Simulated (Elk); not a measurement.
Planning a run of Elk 11.2.3 (patched build) on BaF2 (Frankdicksonite). The input:

```
tasks
  185
  186
  187

xctype
  20

rgkmax
  7.0

gmaxvr
  14.0

lmaxo
  7

lorbcnd
  .true.

tshift
  .false.

ngridk
  4 4 4

vkloff
  0.05 0.15 0.25

nempty
  10

swidth
  0.00551

scissor
  0.09724

gmaxrf
  2.5

wplot
  372 100 0
  0.0 0.6837

optcomp
  1 1
  2 2
  3 3

nvbse
  4

ncbse
  4

bsefull
  .true.

sppath
  './'

avec
  0.0000000000 5.8582454726 5.8582454726
  5.8582454726 0.0000000000 5.8582454726
  5.8582454726 5.8582454726 0.0000000000

atoms
  2
  'Ba.in'
  1
  0.0000000000 0.0000000000 0.0000000000
  'F.in'
  2
  0.2500000000 0.2500000000 0.2500000000
  0.7500000000 0.7500000000 0.7500000000
```

```sh
OMP_NUM_THREADS=8 elk > log
```

Estimate wall time and host memory on 8 threads of Intel Xeon Platinum 8488C (Sapphire Rapids), shared host.

It took 2.2 min; on shared hardware allow 65 s to 4.3 min. Peak host memory was 0.32 GiB.

The kernel grows as the square of the matrix size, and full diagonalisation as its cube.

[Paths, hosts, dates, memory and timing lines, banners, echoed tables and standing remarks are left out of the program output.]

[Logs are printed without paths, hosts, clocks, repeated set-up lines and the standing remarks that a program may print on its own settings, such as how far it seeks lower states.]

[Runs of the session that timed out or met a known fault of the program may be left out.]

[Hosts, paths, dates, database ids (printed as entryN), source tags and the programs' standing remarks are cut or masked in the printed files.]
